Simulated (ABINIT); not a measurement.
# A GW run on BP (F-43m) in ABINIT, with inputs changed, part 2 of 2

Aim: change inputs of a GW run on BP (F-43m) and see what moves.

ABINIT 10.8.3.22 (patched build); LDA and many-body steps on it, plane waves. Known limits of the many-body steps: not at the basis limit; coarse k mesh.

So far. Step 5 (Broadening of the poles): Against G0W0 in ABINIT (4×4×4 mesh, 14 bands, screening to 87.1 eV, Godby-Needs plasmon pole), the gap moves by +0.000 eV. Step 6 (No symmetry in the self-energy): Against G0W0 in ABINIT (4×4×4 mesh, 14 bands, screening to 87.1 eV, Godby-Needs plasmon pole), the gap moves by +0.000 eV.

## 7. Smaller part of the screening matrix

Level of this step: G0W0 on LDA, plane waves, norm-conserving pseudopotentials (ABINIT).

Contents of run.abi:

```
acell 3*1.0 Angstrom
rprim 
  0.000000000000 2.269000000000 2.269000000000
  2.269000000000 0.000000000000 2.269000000000
  2.269000000000 2.269000000000 0.000000000000
ntypat 2
znucl 5 15
natom 2
typat 1 2
xred 
  0.000000000000 0.000000000000 0.000000000000
  0.250000000000 0.250000000000 0.250000000000
pp_dirpath "pseudos"
pseudos "B.upf, P.upf"
ecut 34
ngkpt 4 4 4
nshiftk 1
shiftk 0 0 0
kptopt 1
chksymbreak 0
istwfk *1
occopt 1
irdwfk 1
optdriver 4
nband 14
gwcalctyp 0
ecutsigx 34
symsigma 1
nkptgw 2
kptgw 
  0.0000000000 0.0000000000 0.0000000000
  0.5000000000 0.5000000000 0.0000000000
bdgw 
  2 7
  3 6
ecuteps 1.6
irdscr 1
ppmodel 1
indata_prefix "in"
outdata_prefix "out"
tmpdata_prefix "tmp"
```

Command:

```bash
> abinit run.abi > log
```

Output:

```text
.Version 10.8.3.22 of ABINIT. v10.8.2 released Aug 2026.

 Symmetries : space group F-4 3 m (#216); Bravais cF (face-center cubic)
[... echo of the input left out ...]
== DATASET  1 ==================================================================
-   mpi_nproc: 1, omp_nthreads: -1 (-1 if OMP is not activated)

--- !DatasetInfo
iteration_state: {dtset: 1, }
dimensions: {natom: 2, nkpt: 8, mband: 14, nsppol: 1, nspinor: 1, nspden: 1, mpw: 1524, }
cutoff_energies: {ecut:  34.0, pawecutdg:  -1.0, }
electrons: {nelect:   8.00000000E+00, charge:   0.00000000E+00, occopt:   1.00000000E+00, tsmear:   1.00000000E-02, }

 SIGMA: Calculation of the GW corrections

 Based on a program developped by R.W. Godby, V. Olevano, G. Onida, and L. Reining.
 Incorporated in ABINIT by V. Olevano, G.-M. Rignanese, and M. Torrent.
.Using double precision arithmetic ; gwpc =  8

[... cell and pseudopotentials left out ...]
--------------------------------------------------------------------------------

 ==== K-mesh for the wavefunctions ====
 Number of points in the irreducible wedge :     8
[... list of points left out ...]
 Together with 24 symmetry operations and time-reversal symmetry
 yields    64 points in the full Brillouin Zone.

 ==== Q-mesh for screening function ====
 Number of points in the irreducible wedge :     8
[... list of points left out ...]
 Together with 24 symmetry operations and time-reversal symmetry
 yields    64 points in the full Brillouin Zone.

 vcoul_init : cutoff-mode = AUXILIARY_FUNCTION
 q-points for optical limit:   1
     1)      0.000010    0.000020    0.000030
 setmesh: FFT mesh size selected  =    32x   32x   32
          total number of points  =        32768

 Number of electrons calculated from density =    8.0000; Expected =    8.0000
[...]
number of omega for Sigma on real axis              0
 max omega for Sigma on real axis  [eV]           0.00
 zcut for avoiding poles [eV]                     0.10

 EPSILON^-1 parameters (SCR file):
 dimension of the eps^-1 matrix on file             51
 dimension of the eps^-1 matrix used                15
 number of plane-waves for wavefunctions          1459
 number of bands                                    14
 number of q-points in IBZ                           8
 number of frequencies                               2
 number of real frequencies                          1
 number of imag frequencies                          1

 matrix elements of self-energy operator (all in [eV])

 Perturbative Calculation

--- !SelfEnergy_ee
iteration_state: {dtset: 1, }
kpoint     : [   0.000,    0.000,    0.000, ]
spin       : 1
KS_gap     :    3.386
QP_gap     :    4.203
Delta_QP_KS:    0.817
data: !SigmaeeData |
     Band     E0 <VxcDFT>   SigX SigC(E0)      Z dSigC/dE  Sig(E)    E-E0       E
        2   7.259 -13.223 -15.229   2.547   0.810  -0.235 -12.784   0.439   7.698
        3   7.259 -13.223 -15.229   2.547   0.810  -0.235 -12.784   0.439   7.698
        4   7.259 -13.223 -15.229   2.547   0.810  -0.235 -12.784   0.439   7.698
[...]
--- !SelfEnergy_ee
iteration_state: {dtset: 1, }
kpoint     : [   0.500,    0.500,    0.000, ]
spin       : 1
KS_gap     :    5.422
QP_gap     :    6.406
Delta_QP_KS:    0.984
data: !SigmaeeData |
     Band     E0 <VxcDFT>   SigX SigC(E0)      Z dSigC/dE  Sig(E)    E-E0       E
[...]
5   8.577 -10.945  -6.342  -3.334   0.819  -0.221  -9.906   1.039   9.616
        6   8.819 -10.813  -6.099  -3.383   0.824  -0.214  -9.716   1.096   9.915

== END DATASET(S) ==============================================================
================================================================================

 -outvars: echo values of variables after computation  --------
           etotal      0.0000000000E+00
            nband          14
             nkpt           8
          spgroup         216
 [... the other variables as echoed above ...]

 Calculation completed.
```

It took 1.9 s on 1 MPI rank of Arm Neoverse V1, shared host; peak memory 0.09 GiB.

This step gave:

```yaml
g0w0_gap_on_the_points_computed: 1.918 eV
starting_gap_on_the_mesh: 1.318 eV
k_of_the_valence_top: 0, 0, 0
k_of_the_conduction_bottom: 0.5, 0.5, 0
z_at_the_valence_top: 0.81
z_at_the_conduction_bottom: 0.819
least_direct_g0w0_gap_on_the_computed_points: 4.203 eV
```

## 8. More bands than the file holds

Edit run.abi of step 7 so:

```diff
@@ -24,3 +24,3 @@
 optdriver 4
-nband 14
+nband 42
 gwcalctyp 0
@@ -35,3 +35,3 @@
   3 6
-ecuteps 1.6
+ecuteps 3.2
 irdscr 1
```

Command:

```bash
> abinit run.abi > log
```

Output:

```text
.Version 10.8.3.22 of ABINIT. v10.8.2 released Aug 2026.

 Symmetries : space group F-4 3 m (#216); Bravais cF (face-center cubic)
================================================================================
 Values of the parameters that define the memory need of the present run
     intxc =       0    ionmov =       0      iscf =       7    lmnmax =       6
     lnmax =       6     mgfft =      32  mpssoang =       3    mqgrid =    3001
     natom =       2  nloc_mem =       1    nspden =       1   nspinor =       1
    nsppol =       1      nsym =      24    n1xccc =    2501    ntypat =       2
    occopt =       1   xclevel =       1
-    mband =          42        mffmem =           1         mkmem =           8
       mpw =        1524          nfft =       32768          nkpt =           8
================================================================================
  Rough estimation (10% accuracy) of disk space for files :
================================================================================

--------------------------------------------------------------------------------
------------- Echo of variables that govern the present computation ------------
--------------------------------------------------------------------------------
 -outvars: echo values of preprocessed input variables --------
            acell      1.8897261259E+00  1.8897261259E+00  1.8897261259E+00 Bohr

             bdgw           2       7       3       6
      chksymbreak           0
             ecut      3.40000000E+01 Hartree
          ecuteps      3.20000000E+00 Hartree
         ecutsigx      3.40000000E+01 Hartree
          ecutwfn      3.40000000E+01 Hartree
-          fftalg         112
           irdscr           1
           irdwfk           1

[...]
cutoff_energies: {ecut:  34.0, pawecutdg:  -1.0, }
electrons: {nelect:   8.00000000E+00, charge:   0.00000000E+00, occopt:   1.00000000E+00, tsmear:   1.00000000E-02, }

 SIGMA: Calculation of the GW corrections

 Based on a program developped by R.W. Godby, V. Olevano, G. Onida, and L. Reining.
 Incorporated in ABINIT by V. Olevano, G.-M. Rignanese, and M. Torrent.
.Using double precision arithmetic ; gwpc =  8

 Real(R)+Recip(G) space primitive vectors, cartesian coordinates (Bohr,Bohr^-1):
 R(1)=  0.0000000  4.2877886  4.2877886  G(1)= -0.1166102  0.1166102  0.1166102
 R(2)=  4.2877886  0.0000000  4.2877886  G(2)=  0.1166102 -0.1166102  0.1166102
 R(3)=  4.2877886  4.2877886  0.0000000  G(3)=  0.1166102  0.1166102 -0.1166102
 Unit cell volume ucvol=  1.5766311E+02 bohr^3
 Angles (23,13,12)=  6.00000000E+01  6.00000000E+01  6.00000000E+01 degrees

--- Pseudopotential description ------------------------------------------------
- B Generated using ONCVPSP code by D. R. Hamann
-  5.00000   3.00000  180309                  znucl, zion, pspdat
12 -1012 1 -1 1498                            pspcod,pspxc,lmax,lloc,mmax
     nproj     2     2     0
  pspatm : epsatm=    3.19369156
         --- l  ekb(1:nproj) -->
[...]
pspatm: atomic psp has been read  and splines computed

- P Generated using ONCVPSP code by D. R. Hamann
- 15.00000   5.00000  180309                  znucl, zion, pspdat
12 -1012 2 -1 1298                            pspcod,pspxc,lmax,lloc,mmax
     nproj     2     2     2
  pspatm : epsatm=    7.03163270
         --- l  ekb(1:nproj) -->
[...]
1    3.452929    0.907117
             2   -3.024864   -0.802189
 pspatm: atomic psp has been read  and splines computed

   8.18025940E+01                                ecore*ucvol(ha*bohr**3)
--------------------------------------------------------------------------------

--- !ERROR
message: |
    Number of bands stored WFK file is less than required.
    WFK mband: 18, self-energy nband: 42

--- from the log ---
Number of bands stored WFK file is less than required.
    WFK mband: 18, self-energy nband: 42
```

Elapsed: 1.4 s, on 1 MPI rank; peak memory 0.05 GiB.

The run stopped with an error after 1.4 s.

The program's words: Number of bands stored WFK file is less than required. WFK mband: 18, self-energy nband: 42

The fault put into this input: more bands than the file holds.

## 9. Exchange cutoff of one hartree

Edit run.abi of step 8 so:

```diff
@@ -24,5 +24,5 @@
 optdriver 4
-nband 42
+nband 14
 gwcalctyp 0
-ecutsigx 34
+ecutsigx 1
 symsigma 1
```

Command:

```bash
> abinit run.abi > log
```

Output:

```text
.Version 10.8.3.22 of ABINIT. v10.8.2 released Aug 2026.

 Symmetries : space group F-4 3 m (#216); Bravais cF (face-center cubic)
[... echo of the input left out ...]
== DATASET  1 ==================================================================
-   mpi_nproc: 1, omp_nthreads: -1 (-1 if OMP is not activated)

--- !DatasetInfo
iteration_state: {dtset: 1, }
dimensions: {natom: 2, nkpt: 8, mband: 14, nsppol: 1, nspinor: 1, nspden: 1, mpw: 1524, }
cutoff_energies: {ecut:  34.0, pawecutdg:  -1.0, }
electrons: {nelect:   8.00000000E+00, charge:   0.00000000E+00, occopt:   1.00000000E+00, tsmear:   1.00000000E-02, }

 SIGMA: Calculation of the GW corrections

 Based on a program developped by R.W. Godby, V. Olevano, G. Onida, and L. Reining.
 Incorporated in ABINIT by V. Olevano, G.-M. Rignanese, and M. Torrent.
.Using double precision arithmetic ; gwpc =  8

[... cell and pseudopotentials left out ...]
--------------------------------------------------------------------------------

 ==== K-mesh for the wavefunctions ====
 Number of points in the irreducible wedge :     8
[... list of points left out ...]
 Together with 24 symmetry operations and time-reversal symmetry
 yields    64 points in the full Brillouin Zone.

 ==== Q-mesh for screening function ====
 Number of points in the irreducible wedge :     8
[... list of points left out ...]
 Together with 24 symmetry operations and time-reversal symmetry
 yields    64 points in the full Brillouin Zone.

 vcoul_init : cutoff-mode = AUXILIARY_FUNCTION
 q-points for optical limit:   1
     1)      0.000010    0.000020    0.000030
 setmesh: FFT mesh size selected  =    20x   20x   20
          total number of points  =         8000

 Number of electrons calculated from density =    8.0000; Expected =    8.0000
[...]
number of omega for Sigma on real axis              0
 max omega for Sigma on real axis  [eV]           0.00
 zcut for avoiding poles [eV]                     0.10

 EPSILON^-1 parameters (SCR file):
 dimension of the eps^-1 matrix on file             51
 dimension of the eps^-1 matrix used                 9
 number of plane-waves for wavefunctions          1459
 number of bands                                    14
 number of q-points in IBZ                           8
 number of frequencies                               2
 number of real frequencies                          1
 number of imag frequencies                          1

 matrix elements of self-energy operator (all in [eV])

 Perturbative Calculation

--- !SelfEnergy_ee
iteration_state: {dtset: 1, }
kpoint     : [   0.000,    0.000,    0.000, ]
spin       : 1
KS_gap     :    3.386
QP_gap     :    3.874
Delta_QP_KS:    0.487
data: !SigmaeeData |
     Band     E0 <VxcDFT>   SigX SigC(E0)      Z dSigC/dE  Sig(E)    E-E0       E
        2   7.259 -13.223 -12.163   2.505   0.825  -0.212 -10.281   2.942  10.201
        3   7.259 -13.223 -12.163   2.505   0.825  -0.212 -10.281   2.942  10.201
        4   7.259 -13.223 -12.163   2.505   0.825  -0.212 -10.281   2.942  10.201
[...]
--- !SelfEnergy_ee
iteration_state: {dtset: 1, }
kpoint     : [   0.500,    0.500,    0.000, ]
spin       : 1
KS_gap     :    5.422
QP_gap     :    6.061
Delta_QP_KS:    0.639
data: !SigmaeeData |
     Band     E0 <VxcDFT>   SigX SigC(E0)      Z dSigC/dE  Sig(E)    E-E0       E
[...]
5   8.577 -10.945  -4.362  -3.327   0.829  -0.206  -8.245   2.700  11.277
        6   8.819 -10.813  -4.270  -3.299   0.833  -0.201  -8.111   2.701  11.520

== END DATASET(S) ==============================================================
================================================================================

 -outvars: echo values of variables after computation  --------
           etotal      0.0000000000E+00
            nband          14
             nkpt           8
          spgroup         216
 [... the other variables as echoed above ...]

 Calculation completed.
```

The job ended after 1.8 s (1 MPI rank; peak memory 0.07 GiB).

The run ended normally, though the input holds a fault or crude settings.

The fault put into this input: exchange cutoff of one hartree. It printed a gap of 1.08 eV, an artefact of the input.

## 10. The runs together

Times are wall times on 1 MPI rank of Arm Neoverse V1, shared host, good to a factor of about two. A run's time includes the screening step that it read.

```
                                 run   mesh  bands  screening cutoff (eV)  DFT gap (eV)  gap on the mesh (eV)  direct (eV)  ε∞ used   time
                                base  4×4×4     14                   87.1         1.318                 2.001        4.259    13.04  5.1 s
                     exchange cutoff  4×4×4     14                   87.1         1.318                 1.997        4.257    13.04    5 s
             broadening of the poles  4×4×4     14                   87.1         1.318                 2.001        4.259    13.04  5.1 s
      no symmetry in the self-energy  4×4×4     14                   87.1         1.318                 2.001        4.259    13.04  7.8 s
smaller part of the screening matrix  4×4×4     14                   43.5         1.318                 1.918        4.203    13.04  4.8 s
```

## 11. Outcome

* base: 2.001 eV
* exchange cutoff: 1.997 eV
* broadening of the poles: 2.001 eV
* no symmetry in the self-energy: 2.001 eV
* smaller part of the screening matrix: 1.918 eV
* known limits: not at the basis limit; coarse k mesh

Exchange cutoff: −0.004 eV against base (keys changed: ecutsigx). Broadening of the poles: no change against base (keys changed: zcut). No symmetry in the self-energy: no change against base (keys changed: symsigma). Smaller part of the screening matrix: −0.083 eV against base (keys changed: ecuteps). Bands and cutoff are finite, so the gap is not at the basis limit. The miss can reach some tenths of an eV and take either sign; the mesh is an error of its own. In the G0W0 runs levels were corrected at 2 k points alone, so a gap called «on the mesh» is the least over those, and an edge elsewhere would be missed. The 4×4×4 mesh is coarse for this cell, which bears on the long-range parts of exchange and screening.

[Paths, hosts, dates, memory and timing lines, banners, echoed tables and standing remarks are left out of the program output.]

[Logs are printed without paths, hosts, clocks, repeated set-up lines and the standing remarks that a program may print on its own settings, such as how far it seeks lower states.]

[Runs of the session that timed out or met a known fault of the program may be left out.]

[Hosts, paths, dates, database ids (printed as entryN), source tags and the programs' standing remarks are cut or masked in the printed files.]

[G0W0 gaps are taken among the corrected bands and points alone; a level outside them can change the order at an edge.]

[Where the unnamed code stands beside ABINIT at settings called matched, ABINIT's density can come from a denser mesh and the files from another edition; pairs whose starting gaps differed by over 0.03 eV were left out, so agreement reads better than it is.]
